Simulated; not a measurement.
# Ac_i (6-fold void) in AcCl3 (P6_3/m), charge 0, part 2 of 2

Wanted: the geometry of Ac_i (6-fold void) at charge 0 in AcCl3 (P6_3/m), and the states that it brings. We take a cell of 48 host atoms with 1 Ac put in.

Plane-wave PAW DFT, PBEsol; relaxation and single points of a defect supercell.

So far: The starting structure; Geometry, PBEsol.

## Step 3: Single point on the relaxed structure

Level of this step: plane-wave PAW DFT, PBEsol; single point of a neutral defect supercell on the structure relaxed with PBEsol.

This run also reports how far each state near the gap is spread, and the spin density at the nuclei.

q0_M1.point/input.yaml

```yaml
crystal:
  checkpoint: "../q0_M1.relax.run"
  host: checkpoint
basis:
  ecutwfc: 420
  xc_grid: 2
hamiltonian:
  xc: pbesol
kpoints:
  mp_grid: { grid: [1, 1, 1], shift: [0.25, 0.25, 0.25] }
magnetization:
  spin_polarized: true
  initial_magnetization: 1
  spin_locking: { lock_magnetization: hard }
scf:
  occupations: { method: fixed }
  max_iter: 80
output:
  forces: true
  eigenvalues: true
  charged_corrections:
    epsilon: [3.43, 3.43, 3.72]
    static_epsilon: [7.27, 7.27, 9.66]
    defect_position: [0.0, 0.0, 0.25]
  eigenstates: { localisation: true }
  populations: true
  efg: {}
checkpoint:
  read: "../q0_M1.relax.run"
  write: "../q0_M1.point.run"
  compress: false
  write_wavefunctions: false
  write_every: 100000
```

Run with:

```
$ dft run input.yaml --threads 4 --pin off --max-ram 7536MiB --backend cpu --events-out ev --progress --plain --runs-dir out
```

Numbers of over 12 decimals in the logs are rounded to 6 here.

The log of the run:

```text
[...]
crystal.checkpoint: the structure is that of <dir>, a `relax` run, at its step 7: its result, under pbesol at a charge of 0 e; 49 atoms read, 0 with a starting moment; crystal.structure_sha256 for this input is
Ac: projections on atomic orbitals take those of the free atom [Xe 4f14] 5d10 5f0 6s2 6p6 6d1 7s2, of charge +0.00 (hamiltonian.pseudopotentials.projection_atoms); [...]
Ac: output.efg is read without spin–orbit coupling, which moves field gradients at and beside such atoms by some per cent and up to a factor of two; PAW files take it under magnetization.noncollinear and magnetization.spin_orbit
[...]
Crystal: 49 atoms, lattice volume = 1350.985 Å³
Basis set: ecut = 420 eV, 26359 PW (Γ), exchange–correlation on 200×200×144 points (8 copies of the dense FFT grid, shifted against one another)
Bands: 316, of which v1, the nominal top of the filled ones, is band 263 counted from 1 (262 counted from 0)
Symmetry: 1 space group operations
[...]
k-points: 1
[...]
Stability of the state it starts from, as read at its close in the collinear treatment: not read negative (Ritz values of 1 − χ₀K, real part plus size of imaginary part, from 0.88 to 1.0, by its mixing steps under no symmetry); [...]
Starting moments: Σ|m| = 1 μB on 49 of 49 sites; this step starts from the density that it was given
[...]
SCF iter   1: F=—  HF=-244465.556631 eV  |F-HF|=—  |Δ(HF+E_count)|=         —  Δρ=1.88e-7 (↑1.15e-7 ↓1.88e-7)  dr2=8.37e-10  dr2_m=1.98e-10  M=1.000 μB ∫|m|=1.219 μB  β_m=0.30  ethr=1.00e-12  ⟨swp⟩=5.0  Hψ=1574  notcnv=0
[...]
SCF iter   2: F=-244465.556631 eV  HF=-244465.556631 eV  |F-HF|=1.63e-9  |Δ(HF+E_count)|=   1.60e-9  Δρ=1.64e-7 (↑9.31e-8 ↓1.64e-7)  dr2=5.34e-10  dr2_m=1.52e-10  M=1.000 μB ∫|m|=1.219 μB  ethr=1.00e-12  ⟨swp⟩=2.0  Hψ=643  notcnv=0
SCF 1 converged in 2 iterations: F = -244465.556631 eV  dr2 = 5.34e-10
[...]
SCF converged after 2 iterations
[...]
Magnetization: 1.0000 μB (263.0000 up, 262.0000 down)
Absolute magnetization: 1.2160 μB (∫|ρ↑−ρ↓|, with the PAW one-centre terms)
[...]
Per-site moments (μB) at R_I (Å): [(0.019225, 1.226007), (0.021934, 1.221602), (-0.00562298, 1.224048), [... 46 left out ...]
Free energy (F): -244465.556631 eV
[...]
Internal energy: -244465.556631 eV  (E = F + TS)
E sigma→0 (E₀):  -244465.556631 eV
Fermi energy:    10.143432 (↑ 10.060773, ↓ 10.143432) eV
[...]
--- Forces (eV/Å), atoms counted from 1 ---
  atom   1  Ac     0.00073844    -0.00216816     0.00617817
  atom   2  Ac     0.00605667     0.00313399    -0.00937027
  [... 6 atoms left out ...]
  atom   9  Cl     0.00837433    -0.00135168    -0.00107404
  [... 2 atoms left out ...]
  atom  12  Cl     0.00085871     0.00317350     0.00530280
  atom  13  Cl    -0.00408048    -0.00584832    -0.00353322
  [... 2 atoms left out ...]
  atom  16  Cl    -0.00603763    -0.00384933     0.00078504
  [... 2 atoms left out ...]
  atom  19  Cl     0.00200368    -0.01090308    -0.00458971
  [... 4 atoms left out ...]
  atom  24  Cl     0.00257580     0.00819637     0.00649809
  [... 8 atoms left out ...]
  atom  33  Cl     0.00848169     0.00176351     0.00432097
  [... 3 atoms left out ...]
  atom  37  Cl     0.00162238    -0.00045008    -0.00387166
  [... 10 atoms left out ...]
  atom  48  Cl    -0.00369307     0.00354602    -0.00191401
  atom  49  Ac    -0.00497521    -0.00101702     0.00948528
  max |Σ_I F_I| component: 9.92e-5 eV/Å
--- PAW observables at the nuclei: V_zz in 10²¹ V/m², potentials from the cell's mean, atoms counted from 1 ---
  [... 16 lines on atoms farther from the defect left out ...]
  atom   9  Cl V_zz =    +2.451594   η = 0.8167   by run symmetry: allowed
            electrostatic potential = -1776.710138 V   contact ρ = 24016.864865 e/Å³   contact ρ_s (e/Å³): all electrons -0.017112, valence -0.014029
  [... 4 lines on atoms farther from the defect left out ...]
  atom  12  Cl V_zz =    +2.279551   η = 0.8327   by run symmetry: allowed
[...]
atom  13  Cl V_zz =    +2.423139   η = 0.8191   by run symmetry: allowed
[...]
atom  16  Cl V_zz =    +2.287398   η = 0.8299   by run symmetry: allowed
[...]
atom  19  Cl V_zz =    -2.486344   η = 0.8185   by run symmetry: allowed
[...]
atom  24  Cl V_zz =    -2.465659   η = 0.8358   by run symmetry: allowed
[...]
atom  33  Cl V_zz =    -3.365146   η = 0.5091   by run symmetry: allowed
[...]
atom  37  Cl V_zz =    -3.342582   η = 0.5099   by run symmetry: allowed
[...]
atom  48  Cl V_zz =    -3.384081   η = 0.5801   by run symmetry: allowed
[...]
atom  49  Ac V_zz =   +32.556921   η = 0.2126   by run symmetry: allowed
[...]
--- Band table (eV) ---
[...]
--- Löwdin populations: 49 sites ---
  site symbol       q [e]    m [muB]
     0     Ac     20.6571     0.0675
     1     Ac     20.6631     0.0848
  [... 6 atoms left out ...]
     8     Cl      6.9734     0.0015
  [... 2 atoms left out ...]
    11     Cl      6.9719     0.0012
    12     Cl      6.9734     0.0015
  [... 2 atoms left out ...]
    15     Cl      6.9731     0.0012
  [... 2 atoms left out ...]
    18     Cl      6.9897     0.0008
  [... 4 atoms left out ...]
    23     Cl      6.9899     0.0009
  [... 8 atoms left out ...]
    32     Cl      7.1162     0.0017
  [... 3 atoms left out ...]
    36     Cl      7.1156     0.0016
  [... 10 atoms left out ...]
    47     Cl      7.1102     0.0003
    48     Ac     21.0862     0.5603
  spilling = 0.001876 (of n_electrons = 525.000000)
```

Run time: 41 s. Hardware: 4 threads of Arm Neoverse V2, shared host; peak memory 5 GiB; 2.6 min of CPU time.

States next to the filling edge at the first k-point, on the run's own zero (eigenstates.tsv). The participation number counts the atoms that a state is spread over, of 49; bands count from 0.

```
spin  band  energy (eV)  occupation  participation  largest share on  share
down   256        5.251        1.00           29.7              Cl42   0.07
down   257        5.281        1.00           30.6              Cl44   0.05
down   258        5.291        1.00           28.2              Cl38   0.06
down   259        5.344        1.00           26.2              Cl20   0.07
down   260        5.426        1.00            9.3              Cl20   0.22
down   261       10.143        1.00           11.3              Ac49   0.24
down   262       10.412        0.00           13.5              Ac49   0.21
down   263       10.650        0.00           34.6              Ac49   0.08
down   264       10.792        0.00           22.6              Ac49   0.16
down   265       10.859        0.00           30.1              Ac26   0.06
down   266       10.886        0.00           31.5              Ac29   0.07
  up   257        5.279        1.00           30.3              Cl44   0.06
  up   258        5.289        1.00           28.3              Cl40   0.06
  up   259        5.343        1.00           26.2              Cl20   0.07
  up   260        5.425        1.00            9.2              Cl20   0.22
  up   261        9.959        1.00            8.7              Ac49   0.30
  up   262       10.061        1.00           10.7              Ac49   0.25
  up   263       10.555        0.00           28.0              Ac49   0.11
  up   264       10.727        0.00           16.0              Ac49   0.21
  up   265       10.809        0.00           31.6              Ac49   0.08
  up   266       10.860        0.00           37.5               Ac1   0.04
  up   267       10.888        0.00           36.2               Ac2   0.05
```

Under PBEsol at one point at (¼, ¼, ¼), the highest filled state is spin down, spread over 11 of 49 atoms, and the lowest empty one, 0.27 eV above it, is spin down, spread over 14 of 49 atoms.

Valence electrons by atom (Löwdin), nearest atoms first, with the excess over far atoms of the same element, which can also hold differences between inequivalent host sites (the log counts sites from 0):

```
atom  distance from the centre (Å)  electrons  excess
Ac49                          0.01     21.086   0.455
Cl16                          2.96      6.973  -0.133
Cl13                          2.98      6.973  -0.133
Cl12                          2.98      6.972  -0.135
 Cl9                          2.98      6.973  -0.133
Cl19                          2.98      6.990  -0.117
Cl24                          2.99      6.990  -0.117
Cl37                          4.31      7.116   0.009
```

The largest moments in the atoms' spheres: Ac49 0.13, Ac6 0.02, Ac2 0.02, Ac4 0.02, Ac1 0.02, Cl19 0.02 μB.

Isotropic hyperfine couplings from the contact spin densities (Fermi contact term with core polarisation, no dipolar part), the largest:

```
atom  isotope  distance from the centre (Å)  contact spin density (e/Å³)  A (MHz)
Ac49    227Ac                          0.01                        -2.68   -232.4
Ac27    227Ac                          5.60                        0.700     60.6
Ac29    227Ac                          5.58                        0.693     60.0
Ac26    227Ac                          5.59                        0.628     54.3
Ac30    227Ac                          5.59                        0.623     53.9
 Ac5    227Ac                          4.44                        0.140     12.1
 Ac3    227Ac                          4.45                        0.132     11.4
Ac28    227Ac                          5.59                        0.127     11.0
Ac25    227Ac                          5.59                        0.119     10.3
Cl33     35Cl                          4.32                        0.122      7.9
```

From the caveats of place-levels on the PBEsol run of this state at one point at (¼, ¼, ¼), each cut to its opening words:

- charge 0 (1 μB): its displacements don't fall off away from the defect: farther atoms stand 0.056 Å off the host's places

## Step 4: What came out

```json
{
 "charge": "0",
 "total moment": "1.00 μB, locked in the input",
 "energy gained in the first finished relaxation of this state as set up": "0.45 eV, from the start as set up",
 "largest displacement from the places given at the start": "0.13 Å",
 "neighbours of Ac49": "Cl 2.97, Cl 2.97, Cl 2.98, Cl 2.98, Cl 2.99, Cl 2.99 Å",
 "highest filled state at the first k-point": "spin down, spread over 11 of 49 atoms",
 "lowest empty state at the first k-point": "0.27 eV above it, spin down, spread over 14 of 49 atoms",
 "largest contact hyperfine coupling": "-232 MHz (227Ac, Ac49)"
}
```

At charge 0 the cell relaxes by 0.45 eV from its start (a figure that depends in part on that start) in its first finished relaxation; after the last one (PBEsol) atoms stand up to 0.13 Å from the places given at the start; at the first k-point the highest filled state is spread over 11 of 49 atoms and the lowest empty one lies 0.27 eV above it. place-levels (PBEsol) holds charge 0 at 1 μB, and puts (+1/0) at 4.64 eV above the valence top, with a gap of 4.94 eV. The energy fell by 0.452 eV from the randomly displaced start; against the sites as typed, Cl12 ends farthest off, by 0.13 Å, once the mean shift is taken out. What this leaves open: one k-point off the zone centre stands for the whole zone; the images are only 9.0 Å apart; PBEsol makes the gap too small and tends to spread out bound carriers; spin–orbit coupling, which can matter with heavy atoms, is left out.

[Logs are printed without paths, hosts, clocks, repeated set-up lines and the standing remarks that a program may print on its own settings, such as how far it seeks lower states.]

[Hosts, paths, dates, database ids (printed as entryN), source tags and the programs' standing remarks are cut or masked in the printed files.]

[A defect's name tells the site on which it was built; relaxed atoms can leave that site.]

[For some hosts the program warned that the k-mesh of the response run may be too coarse for force constants and the static dielectric constant; such warnings are not shown here.]
